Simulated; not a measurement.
# SrO (Fm-3m): V_O-V_Sr, q = 0

One charge state (0) of a complex in SrO (Fm-3m), run in a cell of 54 host atoms with 1 O and 1 Sr taken out.

Method: plane-wave PAW DFT, r2SCAN; relaxation and single points of a defect supercell.

## (1) The structure

The cell holds 52 atoms: 26 Sr and 26 O. Its edges and angles: a = 10.947 Å, b = 10.947 Å, c = 10.947 Å, α = 60.0°, β = 60.0°, γ = 60.0°. It derives from SrO (space group Fm-3m). Nearest the centre at fractional (0.583, 0.583, 0.417): O33 at 2.88 Å, O45 at 2.88 Å, Sr30 at 2.88 Å, Sr42 at 2.88 Å, O35 at 2.88 Å, O47 at 2.88 Å, Sr44 at 2.88 Å, Sr32 at 2.88 Å.

The host's dielectric constants go in as inputs: 3.86 for the electrons alone, 21.43 with the ions, computed on the host (DFPT, PBEsol, on the r2SCAN cell), and a cell off the functional's own equilibrium shifts the ionic part.

The cell's shortest repeat is 10.9 Å.

## (2) Relaxation, r2SCAN

Random displacements of about 0.05 Å break the site symmetry at the start, so that the relaxation can reach a distorted minimum if there is one. Forces are taken at one point at (¼, ¼, ¼).

q0.relax/input.yaml reads:

```yaml
crystal:
  lattice:
    - [0.0, 7.74040792, 7.74040792]
    - [7.74040792, 0.0, 7.74040792]
    - [7.74040792, 7.74040792, 0.0]
  atoms:
    - { symbol: Sr, position: [0.16666667, 0.16666667, 0.16666667] }
    - { symbol: O, position: [0.0, 0.0, 0.0] }
    - { symbol: Sr, position: [0.16666667, 0.16666667, 0.5] }
    - { symbol: O, position: [0.0, 0.0, 0.33333333] }
    - { symbol: Sr, position: [0.16666667, 0.16666667, 0.83333333] }
    - { symbol: O, position: [0.0, 0.0, 0.66666667] }
    - { symbol: Sr, position: [0.16666667, 0.5, 0.16666667] }
    - { symbol: O, position: [0.0, 0.33333333, 0.0] }
    - { symbol: Sr, position: [0.16666667, 0.5, 0.5] }
    - { symbol: O, position: [0.0, 0.33333333, 0.33333333] }
    - { symbol: Sr, position: [0.16666667, 0.5, 0.83333333] }
    - { symbol: O, position: [0.0, 0.33333333, 0.66666667] }
    - { symbol: Sr, position: [0.16666667, 0.83333333, 0.16666667] }
    - { symbol: O, position: [0.0, 0.66666667, 0.0] }
    - { symbol: Sr, position: [0.16666667, 0.83333333, 0.5] }
    - { symbol: O, position: [0.0, 0.66666667, 0.33333333] }
    - { symbol: Sr, position: [0.16666667, 0.83333333, 0.83333333] }
    - { symbol: O, position: [0.0, 0.66666667, 0.66666667] }
    - { symbol: Sr, position: [0.5, 0.16666667, 0.16666667] }
    - { symbol: O, position: [0.33333333, 0.0, 0.0] }
    - { symbol: Sr, position: [0.5, 0.16666667, 0.5] }
    - { symbol: O, position: [0.33333333, 0.0, 0.33333333] }
    - { symbol: Sr, position: [0.5, 0.16666667, 0.83333333] }
    - { symbol: O, position: [0.33333333, 0.0, 0.66666667] }
    - { symbol: Sr, position: [0.5, 0.5, 0.16666667] }
    - { symbol: O, position: [0.33333333, 0.33333333, 0.0] }
    - { symbol: O, position: [0.33333333, 0.33333333, 0.33333333] }
    - { symbol: Sr, position: [0.5, 0.5, 0.83333333] }
    - { symbol: O, position: [0.33333333, 0.33333333, 0.66666667] }
    - { symbol: Sr, position: [0.5, 0.83333333, 0.16666667] }
    - { symbol: O, position: [0.33333333, 0.66666667, 0.0] }
    - { symbol: Sr, position: [0.5, 0.83333333, 0.5] }
    - { symbol: O, position: [0.33333333, 0.66666667, 0.33333333] }
    - { symbol: Sr, position: [0.5, 0.83333333, 0.83333333] }
    - { symbol: O, position: [0.33333333, 0.66666667, 0.66666667] }
    - { symbol: Sr, position: [0.83333333, 0.16666667, 0.16666667] }
    - { symbol: O, position: [0.66666667, 0.0, 0.0] }
    - { symbol: Sr, position: [0.83333333, 0.16666667, 0.5] }
    - { symbol: O, position: [0.66666667, 0.0, 0.33333333] }
    - { symbol: Sr, position: [0.83333333, 0.16666667, 0.83333333] }
    - { symbol: O, position: [0.66666667, 0.0, 0.66666667] }
    - { symbol: Sr, position: [0.83333333, 0.5, 0.16666667] }
    - { symbol: O, position: [0.66666667, 0.33333333, 0.0] }
    - { symbol: Sr, position: [0.83333333, 0.5, 0.5] }
    - { symbol: O, position: [0.66666667, 0.33333333, 0.33333333] }
    - { symbol: Sr, position: [0.83333333, 0.5, 0.83333333] }
    - { symbol: O, position: [0.66666667, 0.33333333, 0.66666667] }
    - { symbol: Sr, position: [0.83333333, 0.83333333, 0.16666667] }
    - { symbol: O, position: [0.66666667, 0.66666667, 0.0] }
    - { symbol: Sr, position: [0.83333333, 0.83333333, 0.5] }
    - { symbol: Sr, position: [0.83333333, 0.83333333, 0.83333333] }
    - { symbol: O, position: [0.66666667, 0.66666667, 0.66666667] }
  host:
    repeats: [3, 3, 3]
    atoms:
      - { symbol: Sr, position: [0.5, 0.5, 0.5] }
      - { symbol: O, position: [0.0, 0.0, 0.0] }
basis:
  ecutwfc: 500
  xc_grid: 2
hamiltonian:
  xc: r2scan
  pseudopotentials: { kind: paw, paw: { folder: soft_1 } }
kpoints:
  mp_grid: { grid: [1, 1, 1], shift: [0.25, 0.25, 0.25] }
scf:
  occupations: { method: fixed }
  max_iter: 80
output:
  forces: true
  charged_corrections:
    epsilon: 3.86
    static_epsilon: 21.43
    defect_position: [0.583333, 0.583333, 0.416667]
relax:
  f_tol: 0.02
  max_steps: 80
  random_displacement: { amplitude: 0.05, seed: 6486 }
checkpoint:
  write: "../q0.relax.run"
  compress: false
  write_wavefunctions: true
  write_every: 100000
```

Run with:

```
> dft run input.yaml --threads 4 --pin off --max-ram 15073MiB --backend cpu --events-out ev --progress --plain --runs-dir out
```

Numbers of over 12 decimals in the logs are rounded to 6 here.

Output:

```text
[... repeated set-up lines and file paths are left out, and long positions are rounded to six places ...]
Engine: dft, aarch64-unknown-linux-gnu
Pseudopotentials: kind: paw
Pseudopotential: Sr, paw, valence charge 10, recommended cutoff 500 eV (meta_gga), soft_1/Sr.paw
Pseudopotential: O, paw, valence charge 6, recommended cutoff 500 eV (meta_gga), soft_1/O.paw
Functional definition: r2SCAN
  parameter k0 = 0.174
  parameter k1 = 0.065
  parameter a1 = 4.9479
  exchange = r2scan_x(k0 = k0, k1 = k1, a1 = a1)
  correlation = r2scan_c
Crystal: 52 atoms, lattice volume = 927.516 Å³
Basis set: ecut = 500 eV, 23505 PW (Γ), exchange–correlation on 160×160×160 points (8 copies of the dense FFT grid, shifted against one another)
Bands: 260, of which v1, the nominal top of the filled ones, is band 208 counted from 1 (207 counted from 0)
Symmetry: 1 space group operations
k-points: 1
Non-local potential: Sr, projectors of the file, l = 0: 3, l = 1: 2, l = 2: 2
Non-local potential: O, projectors of the file, l = 0: 2, l = 1: 2, l = 2: 1
PAW form: soft (Blöchl's): semilocal exchange-correlation on the pseudo side does not see the compensation charge
PAW frozen core: Sr, regenerated for the run's functional (the file was generated under x = pbe(κ = 0.804, μ = 0.219515), c = pbe(β = 0.066725))
PAW frozen core: O, regenerated for the run's functional (the file was generated under x = pbe(κ = 0.804, μ = 0.219515), c = pbe(β = 0.066725))
PAW one-centre angular grid: Sr, 302 points (default); XC on 160 Gauss nodes
PAW one-centre angular grid: O, 302 points (default); XC on 160 Gauss nodes
Initial density: superposition of atomic densities (chi_scale 0.1, normalization cell, long waves kept (reshape's long-wave potential 0.27 eV rms))
Initial wavefunctions: pseudopotential atomic-orbital guess
Functional: x = r2scan, c = r2scan; τ floored in thin density (d = 2e-4 eV/Å³)
SCF iter   1: F=—  HF=-107299.461527 eV  |F-HF|=—  |Δ(HF+E_count)|=         —  Δρ=7.49e-2  dr2=4.37e1  dr2_τ=1.85e0  ethr=3.10e-3  ⟨swp⟩=14.0  Hψ=2084  notcnv=0  defer=50
preconditioner: auto → Resta (q_TF=auto, 2.387 Å⁻¹)  ε∞=3.1  [insulator: Δε(μ)=0.500 eV  Ē_g=15.889 eV  n_scr=180 (ndim 8)  ℏωp=23.3 eV  f_vac=0.002  ε∞_Penn≈3.1]
SCF iter   2: F=—  HF=-107297.731279 eV  |F-HF|=—  |Δ(HF+E_count)|=    1.73e0  Δρ=3.18e-2  dr2=1.29e1  dr2_τ=1.53e0  ethr=3.10e-3  ⟨swp⟩=4.0  Hψ=686  notcnv=0  defer=50
SCF iter   3: F=—  HF=-107296.883703 eV  |F-HF|=—  |Δ(HF+E_count)|=   8.48e-1  Δρ=1.63e-2  dr2=3.04e0  dr2_τ=1.45e-1  ethr=3.10e-3  ⟨swp⟩=4.0  Hψ=332  notcnv=0  defer=48
SCF iter   4: F=—  HF=-107297.651529 eV  |F-HF|=—  |Δ(HF+E_count)|=   7.68e-1  Δρ=5.66e-3  dr2=2.80e-1  dr2_τ=3.18e-2  ethr=7.30e-4  ⟨swp⟩=5.0  Hψ=382  notcnv=0  defer=50
SCF iter   5: F=—  HF=-107297.662450 eV  |F-HF|=—  |Δ(HF+E_count)|=   1.09e-2  Δρ=3.23e-3  dr2=1.02e-1  dr2_τ=1.02e-2  ethr=6.73e-5  ⟨swp⟩=5.0  Hψ=448  notcnv=0  defer=50
SCF iter   6: F=—  HF=-107297.651340 eV  |F-HF|=—  |Δ(HF+E_count)|=   1.11e-2  Δρ=6.43e-4  dr2=4.80e-3  dr2_τ=3.46e-4  ethr=2.45e-5  ⟨swp⟩=4.0  Hψ=299  notcnv=0  defer=50
SCF iter   7: F=—  HF=-107297.655054 eV  |F-HF|=—  |Δ(HF+E_count)|=   3.71e-3  Δρ=4.85e-4  dr2=2.11e-3  dr2_τ=1.93e-4  ethr=1.15e-6  ⟨swp⟩=3.0  Hψ=441  notcnv=0  defer=50
SCF iter   8: F=—  HF=-107297.654879 eV  |F-HF|=—  |Δ(HF+E_count)|=   1.75e-4  Δρ=1.61e-4  dr2=3.00e-4  dr2_τ=2.60e-5  ethr=5.08e-7  ⟨swp⟩=3.0  Hψ=381  notcnv=0  defer=50
SCF iter   9: F=—  HF=-107297.654888 eV  |F-HF|=—  |Δ(HF+E_count)|=   8.90e-6  Δρ=4.62e-5  dr2=2.83e-5  dr2_τ=1.57e-6  ethr=7.22e-8  ⟨swp⟩=2.0  Hψ=373  notcnv=0  defer=50
SCF iter  10: F=—  HF=-107297.654895 eV  |F-HF|=—  |Δ(HF+E_count)|=   6.42e-6  Δρ=4.46e-5  dr2=1.72e-5  dr2_τ=1.66e-6  ethr=2.40e-9  ⟨swp⟩=6.0  Hψ=966  notcnv=0
SCF iter  11: F=-107297.654892 eV  HF=-107297.654892 eV  |F-HF|=1.69e-7  |Δ(HF+E_count)|=   2.46e-6  Δρ=1.09e-5  dr2=1.03e-6  dr2_τ=1.18e-7  ethr=2.40e-9  ⟨swp⟩=4.0  Hψ=927  notcnv=0
SCF 1 converged in 11 iterations: F = -107297.654892 eV  dr2 = 1.03e-6
  greatest PAW one-centre occupation: 0.989 electrons in one spin orbital (limit 2), on the Sr atom at site 16 (counted from 0), in its partial waves of l = 0
relax step   1: F+E_penalty+E_count = -107297.65489194 eV  Δ(F+E_penalty+E_count) = +0.000e0 eV  max|allowed force component| = 2.194e0 eV/Å  Δτ_max = 0.0000 Å  (11 SCF iters, dr2 threshold 1.00e-5 eV, accepted)
[... the SCF cycles and remarks between the steps are left out from here to the last step ...]
relax step   2: F+E_penalty+E_count = -107299.93696234 eV  Δ(F+E_penalty+E_count) = -2.282e0 eV  max|allowed force component| = 6.990e-1 eV/Å  Δτ_max = 0.1983 Å  (7 SCF iters, dr2 threshold 1.00e-4 eV, accepted)
relax step   3: F+E_penalty+E_count = -107300.29912605 eV  Δ(F+E_penalty+E_count) = -3.622e-1 eV  max|allowed force component| = 1.114e-1 eV/Å  Δτ_max = 0.1302 Å  (6 SCF iters, dr2 threshold 3.05e-5 eV, accepted)
relax step   4: F+E_penalty+E_count = -107300.30442647 eV  Δ(F+E_penalty+E_count) = -5.300e-3 eV  max|allowed force component| = 1.008e-2 eV/Å  Δτ_max = 0.0185 Å  (6 SCF iters, dr2 threshold 7.76e-7 eV, accepted)
iter 1 solved again at ethr=4.19e-11 eV; its pass at ethr=3.10e-3 eV (dr2=1.74e-7 eV) is discarded
SCF iter   1: F=—  HF=-107300.304426 eV  |F-HF|=—  |Δ(HF+E_count)|=         —  Δρ=4.78e-6  dr2=1.74e-7  dr2_τ=1.73e-8  ethr=4.19e-11  ⟨swp⟩=1.0  Hψ=661  notcnv=0  defer=48
SCF iter   2: F=-107300.304427 eV  HF=-107300.304427 eV  |F-HF|=2.03e-8  |Δ(HF+E_count)|=   2.01e-8  Δρ=2.13e-6  dr2=4.14e-8  dr2_τ=5.91e-9  ethr=2.40e-11  ⟨swp⟩=3.0  Hψ=908  notcnv=0
SCF 5 converged in 2 iterations: F = -107300.304427 eV  dr2 = 4.14e-8
relax step   5: F+E_penalty+E_count = -107300.30442653 eV  Δ(F+E_penalty+E_count) = -6.094e-8 eV  max|allowed force component| = 1.003e-2 eV/Å  Δτ_max = 0.0000 Å  (2 SCF iters, accepted)
NSCF: frozen V_eff on 1 k-points
the band table was solved once a step of the walk had ended and its energy, with any forces and stress, was formed, with the checks that follow a solve (1385 applications of the Hamiltonian). They found nothing against the state; [...]
iter 1 solved again at ethr=1.00e-11 eV; its pass at ethr=3.10e-3 eV (dr2=4.17e-8 eV) is discarded
SCF iter   1: F=—  HF=-107300.304427 eV  |F-HF|=—  |Δ(HF+E_count)|=         —  Δρ=2.13e-6  dr2=4.16e-8  dr2_τ=5.93e-9  ethr=1.00e-11  ⟨swp⟩=1.0  Hψ=721  notcnv=0
SCF iter   2: F=-107300.304427 eV  HF=-107300.304427 eV  |F-HF|=1.24e-8  |Δ(HF+E_count)|=   1.63e-8  Δρ=1.21e-6  dr2=1.71e-8  dr2_τ=1.03e-9  ethr=9.99e-12  ⟨swp⟩=4.0  Hψ=697  notcnv=0
SCF 6 converged in 2 iterations: F = -107300.304427 eV  dr2 = 1.71e-8
NSCF: frozen V_eff on 1 k-points
the band table was solved once a step of the walk had ended and its energy, with any forces and stress, was formed, with the checks that follow a solve (922 applications of the Hamiltonian). They found nothing against the state; [...]
SCF converged after 2 iterations
Free energy (F): -107300.304427 eV
Harris-Foulkes:  -107300.304427 eV  (|F-HF|=1.24e-8)
Internal energy: -107300.304427 eV  (E = F + TS)
E sigma→0 (E₀):  -107300.304427 eV
Fermi energy:    7.258565 eV
--- Per-component energies (eV) ---
  E_band       = -2030.776486
  E_kinetic    = 10546.459122
  E_local      = -25037.703252  (includes V_loc(G=0)·N_el)
  E_nonlocal   = 7390.003546
  E_hartree    = 7059.305916
  E_xc         = -6189.236486
  E_vxc        = -7171.135314  (∫ρ·V_xc dr)
  E_paw        = -74783.633859  (= ΣΔE_a)
  E_vpaw       = -2289.111705  (= ΣTr[D̂ρ^β])
  E_aug_tail   = 0.006946  (compensation charges beyond the density's cutoff)
  E_vtau       = 412.093248  (kinetic-family band-sum trace: ∫τ·v_τ [+ j·A + Jᵃ·Aᵃ] dr)
  E_ewald      = -26280.878947
  E_core_change = -4.627410  (= ΣΔE_core)
  E_smearing   = -0.000000  (= −TS)
  E_closure    = 0.000000  (closes the sum)
  Σ components = -107300.304427   (vs F -107300.304427, Δ=0.00e0)
--- Forces (eV/Å), atoms counted from 1 ---
  atom   1  Sr     0.00012787     0.00056697     0.00196087
  atom   2  O      0.00074849     0.00002203    -0.00243162
  [... 22 atoms left out ...]
  atom  25  Sr     0.00402441     0.00321109     0.00165585
  [... 3 atoms left out ...]
  atom  29  O      0.00053963    -0.00077438     0.00132243
  atom  30  Sr     0.00003901    -0.00228417    -0.00299234
  [... 1 atom left out ...]
  atom  32  Sr     0.00229213     0.00078807    -0.00278876
  atom  33  O     -0.00102917     0.00032945    -0.00106888
  [... 1 atom left out ...]
  atom  35  O     -0.00080117    -0.00013386    -0.00182529
  [... 6 atoms left out ...]
  atom  42  Sr    -0.00373984     0.00028152    -0.00137263
  [... 1 atom left out ...]
  atom  44  Sr    -0.00048748     0.00390636    -0.00288960
  atom  45  O     -0.00049997    -0.00118267    -0.00043215
  [... 1 atom left out ...]
  atom  47  O      0.00069981    -0.00006246    -0.00117669
  [... 5 atoms left out ...]
  max |Σ_I F_I| component: 7.63e-3 eV/Å
--- Band table (eV) ---
  k-point 0: bands = ["-26.5277", "-26.5017", "-26.4973", "-26.4946", [... 252 left out ...] "14.9559", "15.0574", "15.1192", "15.1357"]
--- Relaxed structure (5 steps of the walk, 5 accepted, 0 SCFs on fresh bases) ---
  F+E_penalty+E_count = -107300.30442653 eV   max|allowed force component| = 1.003e-2 eV/Å
  atoms:
    - { symbol: Sr, position: [0.166658, 0.166071, 0.167010] }
    - { symbol: O, position: [-0.003510, -0.004116, 0.004081] }
    [... 22 atoms left out ...]
    - { symbol: Sr, position: [0.500740, 0.500136, 0.173329] }
    [... 3 atoms left out ...]
    - { symbol: O, position: [0.319582, 0.318966, 0.680934] }
    - { symbol: Sr, position: [0.485587, 0.842784, 0.157286] }
    [... 1 atom left out ...]
    - { symbol: Sr, position: [0.485544, 0.842757, 0.514980] }
    - { symbol: O, position: [0.322786, 0.682447, 0.317496] }
    [... 1 atom left out ...]
    - { symbol: O, position: [0.322806, 0.682413, 0.677767] }
    [... 6 atoms left out ...]
    - { symbol: Sr, position: [0.843344, 0.484968, 0.157346] }
    [... 1 atom left out ...]
    - { symbol: Sr, position: [0.843346, 0.484926, 0.514995] }
    - { symbol: O, position: [0.683022, 0.322168, 0.317547] }
    [... 1 atom left out ...]
    - { symbol: O, position: [0.683019, 0.322177, 0.677762] }
    [... 5 atoms left out ...]
```

Wall time 1.9 min (4 threads of Arm Neoverse V2, shared host); peak memory 2.1 GiB; 7.1 min of CPU time.

Step by step:

```tsv
step	energy less that of the first step (eV)	largest force component (eV/Å)
1	0.0000	2.1942
2	-2.2821	0.6990
3	-2.6442	0.1114
4	-2.6495	0.0101
5	-2.6495	0.0100
```

The atoms that moved most (Å, from the sites as typed, ahead of the random displacement, the mean shift of all atoms taken out):

```tsv
atom	dx	dy	dz	length
O29	-0.001	0.000	-0.216	0.216
O33	0.000	-0.209	0.042	0.213
O45	-0.208	0.000	0.042	0.212
O35	0.208	0.000	0.042	0.212
O47	0.000	0.208	0.042	0.212
Sr32	0.189	0.000	-0.037	0.193
Sr44	0.000	0.189	-0.038	0.193
Sr30	0.001	-0.189	-0.037	0.192
```

The largest force component ends at 0.0100 eV/Å, within the tolerance of 0.02 eV/Å. The energy fell by 2.65 eV, counted from the randomly displaced start.

The atoms nearest to the centre after the run:

```tsv
atom	distance (Å)
Sr30	3.034
Sr42	3.038
Sr32	3.039
Sr44	3.043
O33	3.052
O35	3.055
O45	3.056
O47	3.060
```

[end of part 1 of 2]

[Logs are printed without paths, hosts, clocks, repeated set-up lines and the standing remarks that a program may print on its own settings, such as how far it seeks lower states.]

[Hosts, paths, dates, database ids (printed as entryN), source tags and the programs' standing remarks are cut or masked in the printed files.]

[A defect's name tells the site on which it was built; relaxed atoms can leave that site.]

[For some hosts the program warned that the k-mesh of the response run may be too coarse for force constants and the static dielectric constant; such warnings are not shown here.]
